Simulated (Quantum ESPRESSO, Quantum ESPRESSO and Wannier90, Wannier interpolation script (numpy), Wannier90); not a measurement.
## Berry curvature and Hall response of MnPd

How large a transverse current does the Berry curvature of MnPd drive, and how does it follow the filling?

Main program and level: Quantum ESPRESSO and Wannier90; PBE, plane waves, spinors with spin–orbit coupling; Wannier interpolation.

In doubt: a PseudoDojo file used here is known to give poor structures and forces, which bears on pressures, cells, forces and phonons.

## Step 1: The structure

Symmetry: P4/mmm, No. 123, tetragonal system. Conventional cell: a = 2.877 Å, b = 2.877 Å, c = 3.585 Å, α = 90.00°, β = 90.00°, γ = 90.00°. Mn has 8 Pd at 2.71 Å and 4 Mn at 2.88 Å nearest. Pd has 8 Mn at 2.71 Å and 4 Pd at 2.88 Å nearest. Farther neighbours are not listed.

The cell is taken from the Crystallography Open Database. 

## Step 2: The state with spin–orbit coupling

Anomalous and spin Hall currents need spin–orbit coupling here, so the states are spinors from the start. The run fixes the density and the energy scale for the windows of the Wannier step. With the coupling on, the direction of the moments lowers the symmetry and decides which components may be finite.

Starting order: parallel moments, majority spin along (1.00, 0.00, 0.00).

Contents of scf.in:

```
&control
  calculation = 'scf', prefix = 'w', outdir = './tmp', pseudo_dir = './pseudo'
/
&system
  ibrav = 0, nat = 2, ntyp = 2
  ecutwfc = 82
  occupations = 'smearing', smearing = 'fd', degauss = 0.003675
  nbnd = 55
  noncolin = .true., lspinorb = .true.
  starting_magnetization(1) = 0.350, angle1(1) = 90.0000, angle2(1) = 0.0000
/
&electrons
  conv_thr = 1e-09, mixing_beta = 0.4, mixing_mode = 'plain', electron_maxstep = 100
/
CELL_PARAMETERS angstrom
 2.87700000 0.00000000 0.00000000
 0.00000000 2.87700000 0.00000000
 0.00000000 0.00000000 3.58500000
ATOMIC_SPECIES
 Mn 1.0 Mn.upf
 Pd 1.0 Pd.upf
ATOMIC_POSITIONS crystal
 Mn 0.00000000 0.00000000 0.00000000
 Pd 0.50000000 0.50000000 0.50000000
K_POINTS automatic
 7 7 6 0 0 0
```

Launch:

```bash
OMP_NUM_THREADS=1 mpirun -n 4 pw.x -nk 4 -in scf.in > scf.out
```

Output:

```text
[excerpt: banner, timings and solver notes left out]
Program PWSCF v.7.5 starts
     bravais-lattice index     =            0
     lattice parameter (alat)  =       5.4367  a.u.
     unit-cell volume          =     200.2468 (a.u.)^3
     number of atoms/cell      =            2
     number of atomic types    =            2
     number of electrons       =        33.00
     number of Kohn-Sham states=           55
     kinetic-energy cutoff     =      82.0000  Ry
     charge density cutoff     =     328.0000  Ry
     scf convergence threshold =      1.0E-09
     mixing beta               =       0.4000
     number of iterations used =            8  plain     mixing
     Exchange-correlation= PBE
                           (   1   4   3   4   0   0   0)
     Noncollinear calculation with spin-orbit
     celldm(1)=   5.436742  celldm(2)=   0.000000  celldm(3)=   0.000000
     celldm(4)=   0.000000  celldm(5)=   0.000000  celldm(6)=   0.000000
     crystal axes: (cart. coord. in units of alat)
               a(1) = (   1.000000   0.000000   0.000000 )
               a(2) = (   0.000000   1.000000   0.000000 )
               a(3) = (   0.000000   0.000000   1.246090 )
     reciprocal axes: (cart. coord. in units 2 pi/alat)
               b(1) = (  1.000000  0.000000  0.000000 )
               b(2) = (  0.000000  1.000000  0.000000 )
               b(3) = (  0.000000  0.000000  0.802510 )
     PseudoPot. # 1 for Mn read from file:
     ./pseudo/Mn.upf
     Pseudo is Norm-conserving + core correction, Zval = 15.0
     Generated using ONCVPSP code by D. R. Hamann
     PseudoPot. # 2 for Pd read from file:
     ./pseudo/Pd.upf
     Pseudo is Norm-conserving + core correction, Zval = 18.0
     Generated using ONCVPSP code by D. R. Hamann
     atomic species   valence    mass     pseudopotential
     Mn               15.00     1.00000     Mn( 1.00)
     Pd               18.00     1.00000     Pd( 1.00)
      8 Sym. Ops., with inversion, found
   Cartesian axes
     site n.     atom                  positions (alat units)
         1        Mn     tau(   1) = (   0.0000000   0.0000000   0.0000000  )
         2        Pd     tau(   2) = (   0.5000000   0.5000000   0.6230448  )
     number of k points=    64  Fermi-Dirac smearing, width (Ry)=  0.0037
                       cart. coord. in units 2pi/alat
        k(    1) = (   0.0000000   0.0000000   0.0000000), wk =   0.0034014
        k(    2) = (   0.0000000   0.0000000   0.1337517), wk =   0.0068027
[... cut ...]
    14.5088  14.7973  15.0510  15.6879  15.7097  16.3355  16.5992  16.6973
    17.9004  18.2626  18.6099  19.3152  19.9834  20.2030  20.4151  22.0452
    25.9096  26.7318  26.8387  27.8501  28.4243  29.0267  29.2700  30.1066
    31.8823  32.7498  33.0203  33.4051  36.8318  37.1529  37.5428
          k = 0.4286 0.2857-0.2675 (  2512 PWs)   bands (ev):
   -67.2318 -66.9048 -63.5773 -59.6075 -35.9879 -35.8805 -32.9666 -32.6211
   -32.0546 -31.6127 -31.5235 -31.4246 -31.2896 -28.5919 -28.2418 -27.8357
    12.5480  13.0077  13.1266  13.1701  13.4926  13.6807  13.9534  14.0006
    14.5099  14.7299  14.9397  15.4578  15.4979  16.1274  16.3783  16.6722
    17.5715  18.2413  19.2653  19.3630  20.0974  21.2000  21.5437  22.9350
    23.5251  24.7288  25.9071  26.8976  27.3097  28.3577  29.6176  30.5485
    30.6775  31.3802  33.0973  33.5833  37.5786  38.1160  39.3941
          k = 0.4286 0.2857 0.4013 (  2534 PWs)   bands (ev):
   -67.2317 -66.9047 -63.5772 -59.6074 -35.9885 -35.8809 -32.9674 -32.6211
   -32.0554 -31.6140 -31.5239 -31.4248 -31.2909 -28.5928 -28.2418 -27.8367
    12.6208  13.0678  13.1946  13.3714  13.4960  13.5603  13.9313  14.2118
    14.5188  14.8517  15.2552  15.3533  15.7242  16.0238  16.2445  16.6432
    16.7857  18.1253  19.4102  20.0754  20.6567  20.8509  22.2144  22.4073
    23.8341  24.0849  25.1197  25.2431  28.0562  29.2661  29.3655  29.7329
    30.3286  31.4991  31.8726  32.1599  40.3138  40.7741  40.9559
     the Fermi energy is    17.5056 ev
!    total energy              =    -488.79727854 Ry
     estimated scf accuracy    <          5.1E-10 Ry
     smearing contrib. (-TS)   =      -0.00053896 Ry
     internal energy E=F+TS    =    -488.79673958 Ry
     The total energy is F=E-TS. E is the sum of the following terms:
     one-electron contribution =    -177.88812994 Ry
     hartree contribution      =     108.31410874 Ry
     xc contribution           =     -79.07920035 Ry
     ewald contribution        =    -340.14351803 Ry
     total magnetization       =     4.39    -0.00     0.00 Bohr mag/cell
     absolute magnetization    =     4.49 Bohr mag/cell
     convergence has been achieved in  13 iterations
     XML data file, charge density, pseudopotentials, collected wavefunctions
     Called by init_run:
     Called by electrons:
     Called by c_bands:
     Called by *egterg:
     Called by h_psi:
                                        0.00s GPU  (     771 calls)
     General routines
     Parallel routines
=------------------------------------------------------------------------------=
   JOB DONE.
=------------------------------------------------------------------------------=
=------------------------------------------------------------------------------=
   JOB DONE.
=------------------------------------------------------------------------------=
```

The job ended after 54 s (4 MPI ranks of Intel Xeon Platinum 8375C at 2.90GHz (Ice Lake), shared host).

Numbers from this step:

* Fermi energy: 17.51 eV
* magnetization: 4.39, 0, 0 μB
* absolute magnetization: 4.49 μB

Spin moment in the sphere by atom:

```csv
atom,x (μB),y (μB),z (μB),size
Mn1,3.94,0.00,0.00,3.94
Pd2,0.35,0.00,0.00,0.35
```

The run ends ferromagnetic, in the typed pattern.

## Step 3: Reference path

A path that lies mostly off the mesh serves as the test of the interpolation.

Contents of bands.in:

```
&control
  calculation = 'bands', prefix = 'w', outdir = './tmp', pseudo_dir = './pseudo', verbosity = 'low'
/
&system
  ibrav = 0, nat = 2, ntyp = 2
  ecutwfc = 82
  occupations = 'smearing', smearing = 'fd', degauss = 0.003675
  nbnd = 55
  noncolin = .true., lspinorb = .true.
  starting_magnetization(1) = 0.350, angle1(1) = 90.0000, angle2(1) = 0.0000
/
&electrons
  conv_thr = 1e-09, mixing_beta = 0.4, mixing_mode = 'plain', electron_maxstep = 100, diago_full_acc = .true.
/
CELL_PARAMETERS angstrom
 2.87700000 0.00000000 0.00000000
 0.00000000 2.87700000 0.00000000
 0.00000000 0.00000000 3.58500000
ATOMIC_SPECIES
 Mn 1.0 Mn.upf
 Pd 1.0 Pd.upf
ATOMIC_POSITIONS crystal
 Mn 0.00000000 0.00000000 0.00000000
 Pd 0.50000000 0.50000000 0.50000000
K_POINTS crystal_b
6
 0.00000000 0.00000000 0.00000000 10
 0.00000000 0.50000000 0.00000000 10
 0.50000000 0.50000000 0.00000000 10
 0.00000000 0.00000000 0.00000000 10
 0.00000000 0.00000000 0.50000000 10
 0.00000000 0.50000000 0.50000000 10
```

Launch:

```bash
OMP_NUM_THREADS=1 mpirun -n 4 pw.x -nk 4 -in bands.in > bands.out
```

Output:

```text
[excerpt: banner, timings and solver notes left out]
[banner, memory and clock lines left out]
     bravais-lattice index     =            0
     lattice parameter (alat)  =       5.4367  a.u.
     unit-cell volume          =     200.2468 (a.u.)^3
     number of atoms/cell      =            2
     number of atomic types    =            2
     number of electrons       =        33.00
     number of Kohn-Sham states=           55
     kinetic-energy cutoff     =      82.0000  Ry
     charge density cutoff     =     328.0000  Ry
     Exchange-correlation= PBE
[...]
-67.2374 -66.9104 -63.5815 -59.6122 -35.9794 -35.8612 -33.0031 -32.5371
   -32.0773 -31.6404 -31.4572 -31.3372 -31.3233 -28.6071 -28.1508 -27.8578
    11.7199  12.2169  12.4086  13.0136  13.8247  13.8893  14.5138  14.6933
    14.8680  15.0180  15.4713  16.1085  16.3855  16.7159  16.7911  16.9941
    17.4503  17.4620  17.7350  17.9398  18.4743  19.7896  20.0416  20.2092
    22.8706  23.0745  24.4210  24.6690  33.3440  33.5311  33.5460  33.6348
    34.8185  36.1230  37.2061  37.3059  39.2255  39.5612  39.7983
     XML data file, pseudopotentials, collected wavefunctions
                                        0.00s GPU  (     464 calls)
                                        0.00s GPU  (     464 calls)
```

Elapsed: 21 s, on 4 MPI ranks; 85 s of CPU time.

## Step 4: States on the Wannier mesh

This interface needs every point of a uniform mesh, without symmetry, and many empty states for the outer window.

Contents of nscf.in:

```
&control
  calculation = 'nscf', prefix = 'w', outdir = './tmp', pseudo_dir = './pseudo', verbosity = 'low'
/
&system
  ibrav = 0, nat = 2, ntyp = 2
  ecutwfc = 82
  occupations = 'smearing', smearing = 'fd', degauss = 0.003675
  nbnd = 90
  noncolin = .true., lspinorb = .true.
  starting_magnetization(1) = 0.350, angle1(1) = 90.0000, angle2(1) = 0.0000
  nosym = .true., noinv = .true.
/
&electrons
  conv_thr = 1e-09, mixing_beta = 0.4, mixing_mode = 'plain', electron_maxstep = 100, diago_full_acc = .true.
/
CELL_PARAMETERS angstrom
 2.87700000 0.00000000 0.00000000
 0.00000000 2.87700000 0.00000000
 0.00000000 0.00000000 3.58500000
ATOMIC_SPECIES
 Mn 1.0 Mn.upf
 Pd 1.0 Pd.upf
ATOMIC_POSITIONS crystal
 Mn 0.00000000 0.00000000 0.00000000
 Pd 0.50000000 0.50000000 0.50000000
K_POINTS crystal
100
 0.0000000000 0.0000000000 0.0000000000 0.01000000
 0.0000000000 0.0000000000 0.2500000000 0.01000000
 0.0000000000 0.0000000000 0.5000000000 0.01000000
 ... (the rest of the uniform mesh)
```

Launch:

```bash
OMP_NUM_THREADS=1 mpirun -n 4 pw.x -nk 4 -in nscf.in > nscf.out
```

Output:

```text
[excerpt: banner, timings and solver notes left out]
[banner, memory and clock lines left out]
     bravais-lattice index     =            0
     lattice parameter (alat)  =       5.4367  a.u.
     unit-cell volume          =     200.2468 (a.u.)^3
     number of atoms/cell      =            2
     number of atomic types    =            2
     number of electrons       =        33.00
     number of Kohn-Sham states=           90
     kinetic-energy cutoff     =      82.0000  Ry
     charge density cutoff     =     328.0000  Ry
[...]
new r_m :   0.3888 (alat units)  2.1136 (a.u.) for type    2
     The potential is recalculated from file :
     ./tmp/w.save/charge-density
     Starting wfcs are   38 randomized atomic wfcs +   52 random wfcs
     Band Structure Calculation
     End of band structure calculation
     Number of k-points >= 100: set verbosity='high' to print the bands.
     the Fermi energy is    17.4454 ev
     (compare with:    17.5056 eV, computed in scf)
     XML data file, pseudopotentials, collected wavefunctions
                                        0.00s GPU  (     927 calls)
                                        0.00s GPU  (     927 calls)
```

Run time: 83 s. Hardware: 4 MPI ranks; 5.5 min of CPU time.

## Step 5: The interface to Wannier90

Overlaps between neighbouring points give spreads and the position operator; the spin matrices serve the spin current.

Contents of pw2wan.in:

```
&inputpp
  outdir = './tmp', prefix = 'w', seedname = 'w'
  write_mmn = .true., write_amn = .true., write_spn = .true., spn_formatted = .true.
/
```

Launch:

```bash
OMP_NUM_THREADS=1 mpirun -n 4 pw2wannier90.x -in pw2wan.in > pw2wannier90.out
```

Output:

```text
[excerpt: banner, timings and solver notes left out]
[banner, memory and clock lines left out]
     Reading nscf_save data
     ./tmp/w.save/
     IMPORTANT: XC functional enforced from input :
     Exchange-correlation= PBE
                           (   1   4   3   4   0   0   0)
     Any further DFT definition will be discarded
     Please, verify this is what you really want
     Reading collected, re-writing distributed wavefunctions
      Spin CASE ( non-collinear )
  Wannier mode is: standalone
  -----------------
  *** Reading nnkp
  -----------------
[...]
0.000000    0.000000    0.000000  1  1  1    1.000000
[... cut ...]
  *** Compute  A projections
  Number of local k points =      100
  AMN calculated
  ---------------
  *** Compute  M
  ---------------
  Number of local k points =      100
  MMN calculated
  ------------------
  *** Compute  Spin
  ------------------
  Number of local k points =      100
  SPIN calculated
  *** Orbital terms are not computed
  *** SHC terms are not computed
  ----------------
  *** Write bands
  ----------------
  *** Plot info is not printed
  *** Parity info is not printed
  ------------
  *** Stop pp
  ------------
     Internal routines:
     Internal routines:
```

Wall time 27 s (4 MPI ranks).

## Step 6: Wannier90

The subspace is chosen for smoothness across the zone with the frozen states kept; with no localisation steps the functions are the projections of the trial orbitals on that subspace.

Contents of w.win:

```
num_wann = 36
num_bands = 74
exclude_bands = 1-16
dis_win_max = 61.83
dis_froz_max = 20.51
dis_num_iter = 100
dis_conv_tol = 1e-7
dis_mix_ratio = 0.8
num_iter = 0
conv_tol = 1e-6
conv_window = 4
num_print_cycles = 50
guiding_centres = true
spinors = true
spn_formatted = true
write_u_matrices = true
begin projections
f=0.000000,0.000000,0.000000:s;p;d
f=0.500000,0.500000,0.500000:s;p;d
end projections
begin unit_cell_cart
ang
 2.87700000 0.00000000 0.00000000
 0.00000000 2.87700000 0.00000000
 0.00000000 0.00000000 3.58500000
end unit_cell_cart
begin atoms_frac
Mn 0.00000000 0.00000000 0.00000000
Pd 0.50000000 0.50000000 0.50000000
end atoms_frac
mp_grid = 5 5 4
begin kpoints
 0.0000000000 0.0000000000 0.0000000000
 0.0000000000 0.0000000000 0.2500000000
 0.0000000000 0.0000000000 0.5000000000
 ... (the rest of the uniform mesh)
end kpoints
```

Launch:

```bash
OMP_NUM_THREADS=1 mpirun -n 4 wannier90.x w > wannier90.out
```

Output:

```text
[excerpt: banners, tables of k-points and intermediate centres left out]
                                    SYSTEM
                                    ------
                              Lattice Vectors (Ang)
                    a_1     2.877000   0.000000   0.000000
                    a_2     0.000000   2.877000   0.000000
                    a_3     0.000000   0.000000   3.585000
                   Unit Cell Volume:      29.67351  (Ang^3)
                        Reciprocal-Space Vectors (Ang^-1)
                    b_1     2.183936   0.000000   0.000000
                    b_2     0.000000   2.183936   0.000000
                    b_3     0.000000   0.000000   1.752632
 *----------------------------------------------------------------------------*
 |   Site       Fractional Coordinate          Cartesian Coordinate (Ang)     |
 +----------------------------------------------------------------------------+
 | mn   1   0.00000   0.00000   0.00000   |    0.00000   0.00000   0.00000    |
 | pd   1   0.50000   0.50000   0.50000   |    1.43850   1.43850   1.79250    |
 *----------------------------------------------------------------------------*
                                ------------
                                K-POINT GRID
                                ------------
             Grid size =  5 x  5 x  4      Total points =  100
 *---------------------------------- MAIN ------------------------------------*
 |  Number of Wannier Functions               :                36             |
 |  Number of Objective Wannier Functions     :                36             |
 |  Number of input Bloch states              :                74             |
[... cut ...]
  WF centre and spread    4  ( -0.000000,  0.000000, -0.000000 )     1.75899828
  WF centre and spread    5  (  0.000000, -0.000000, -0.000000 )     1.68184213
  WF centre and spread    6  ( -0.000000,  0.000000,  0.000000 )     1.68184213
  WF centre and spread    7  ( -0.000000, -0.000000,  0.000000 )     1.68194909
  WF centre and spread    8  (  0.000000, -0.000000, -0.000000 )     1.68194909
  WF centre and spread    9  (  0.000000, -0.000000, -0.000000 )     0.62259622
  WF centre and spread   10  (  0.000000, -0.000000,  0.000000 )     0.62259622
  WF centre and spread   11  ( -0.000000,  0.000000, -0.000000 )     0.59081633
  WF centre and spread   12  (  0.000000, -0.000000, -0.000000 )     0.59081633
  WF centre and spread   13  ( -0.000000,  0.000000,  0.000000 )     0.59081782
  WF centre and spread   14  ( -0.000000,  0.000000, -0.000000 )     0.59081782
  WF centre and spread   15  (  0.000000, -0.000000, -0.000000 )     0.60482809
  WF centre and spread   16  ( -0.000000, -0.000000, -0.000000 )     0.60482809
  WF centre and spread   17  ( -0.000000, -0.000000, -0.000000 )     0.60130137
  WF centre and spread   18  (  0.000000,  0.000000, -0.000000 )     0.60130137
  WF centre and spread   19  (  1.438500,  1.438500,  1.792500 )     1.88787438
  WF centre and spread   20  (  1.438500,  1.438500,  1.792500 )     1.88787438
  WF centre and spread   21  (  1.438500,  1.438500,  1.792500 )     1.98218875
  WF centre and spread   22  (  1.438500,  1.438500,  1.792500 )     1.98218875
  WF centre and spread   23  (  1.438500,  1.438500,  1.792500 )     1.88787691
  WF centre and spread   24  (  1.438500,  1.438500,  1.792500 )     1.88787691
  WF centre and spread   25  (  1.438500,  1.438500,  1.792500 )     1.88839323
  WF centre and spread   26  (  1.438500,  1.438500,  1.792500 )     1.88839323
  WF centre and spread   27  (  1.438500,  1.438500,  1.792500 )     0.72975754
  WF centre and spread   28  (  1.438500,  1.438500,  1.792500 )     0.72975754
  WF centre and spread   29  (  1.438500,  1.438500,  1.792500 )     0.71035904
  WF centre and spread   30  (  1.438500,  1.438500,  1.792500 )     0.71035904
  WF centre and spread   31  (  1.438500,  1.438500,  1.792500 )     0.71034290
  WF centre and spread   32  (  1.438500,  1.438500,  1.792500 )     0.71034290
  WF centre and spread   33  (  1.438500,  1.438500,  1.792500 )     0.70899068
  WF centre and spread   34  (  1.438500,  1.438500,  1.792500 )     0.70899068
  WF centre and spread   35  (  1.438500,  1.438500,  1.792500 )     0.71938553
  WF centre and spread   36  (  1.438500,  1.438500,  1.792500 )     0.71938553
  Sum of centres and spreads ( 25.893000, 25.893000, 32.265000 )    42.12253315
         Spreads (Ang^2)       Omega I      =    23.915566292
        ================       Omega D      =     0.000024784
                               Omega OD     =    18.206942074
    Final Spread (Ang^2)       Omega Total  =    42.122533149
 Writing checkpoint file w.chk... done
 *---------------------------------------------------------------------------*
 |                               PLOTTING                                    |
 *---------------------------------------------------------------------------*
 *===========================================================================*
 *===========================================================================*
 All done: wannier90 exiting
```

This step gave:

```yaml
gauge_invariant_spread: 23.92 Å²
diagonal_spread: 2.48e-5 Å²
off_diagonal_spread: 18.21 Å²
total_spread: 42.12 Å²
```

(Part 1 of 3 ends here.)

[Logs and program files are shortened in this print: banners, set-up blocks, solver, clock and traceback lines can be left out without a mark of their own.]

[Logs are printed without paths, hosts, clocks, repeated set-up lines and the standing remarks that a program may print on its own settings, such as how far it seeks lower states.]

[Hosts, paths, dates, database ids (printed as entryN), source tags and the programs' standing remarks are cut or masked in the printed files.]

[Where a cell is said to come from a database of computed structures, the database is the Materials Project.]

[Lattice constants of own cells that a recipe calls measured were typed without a cited source.]
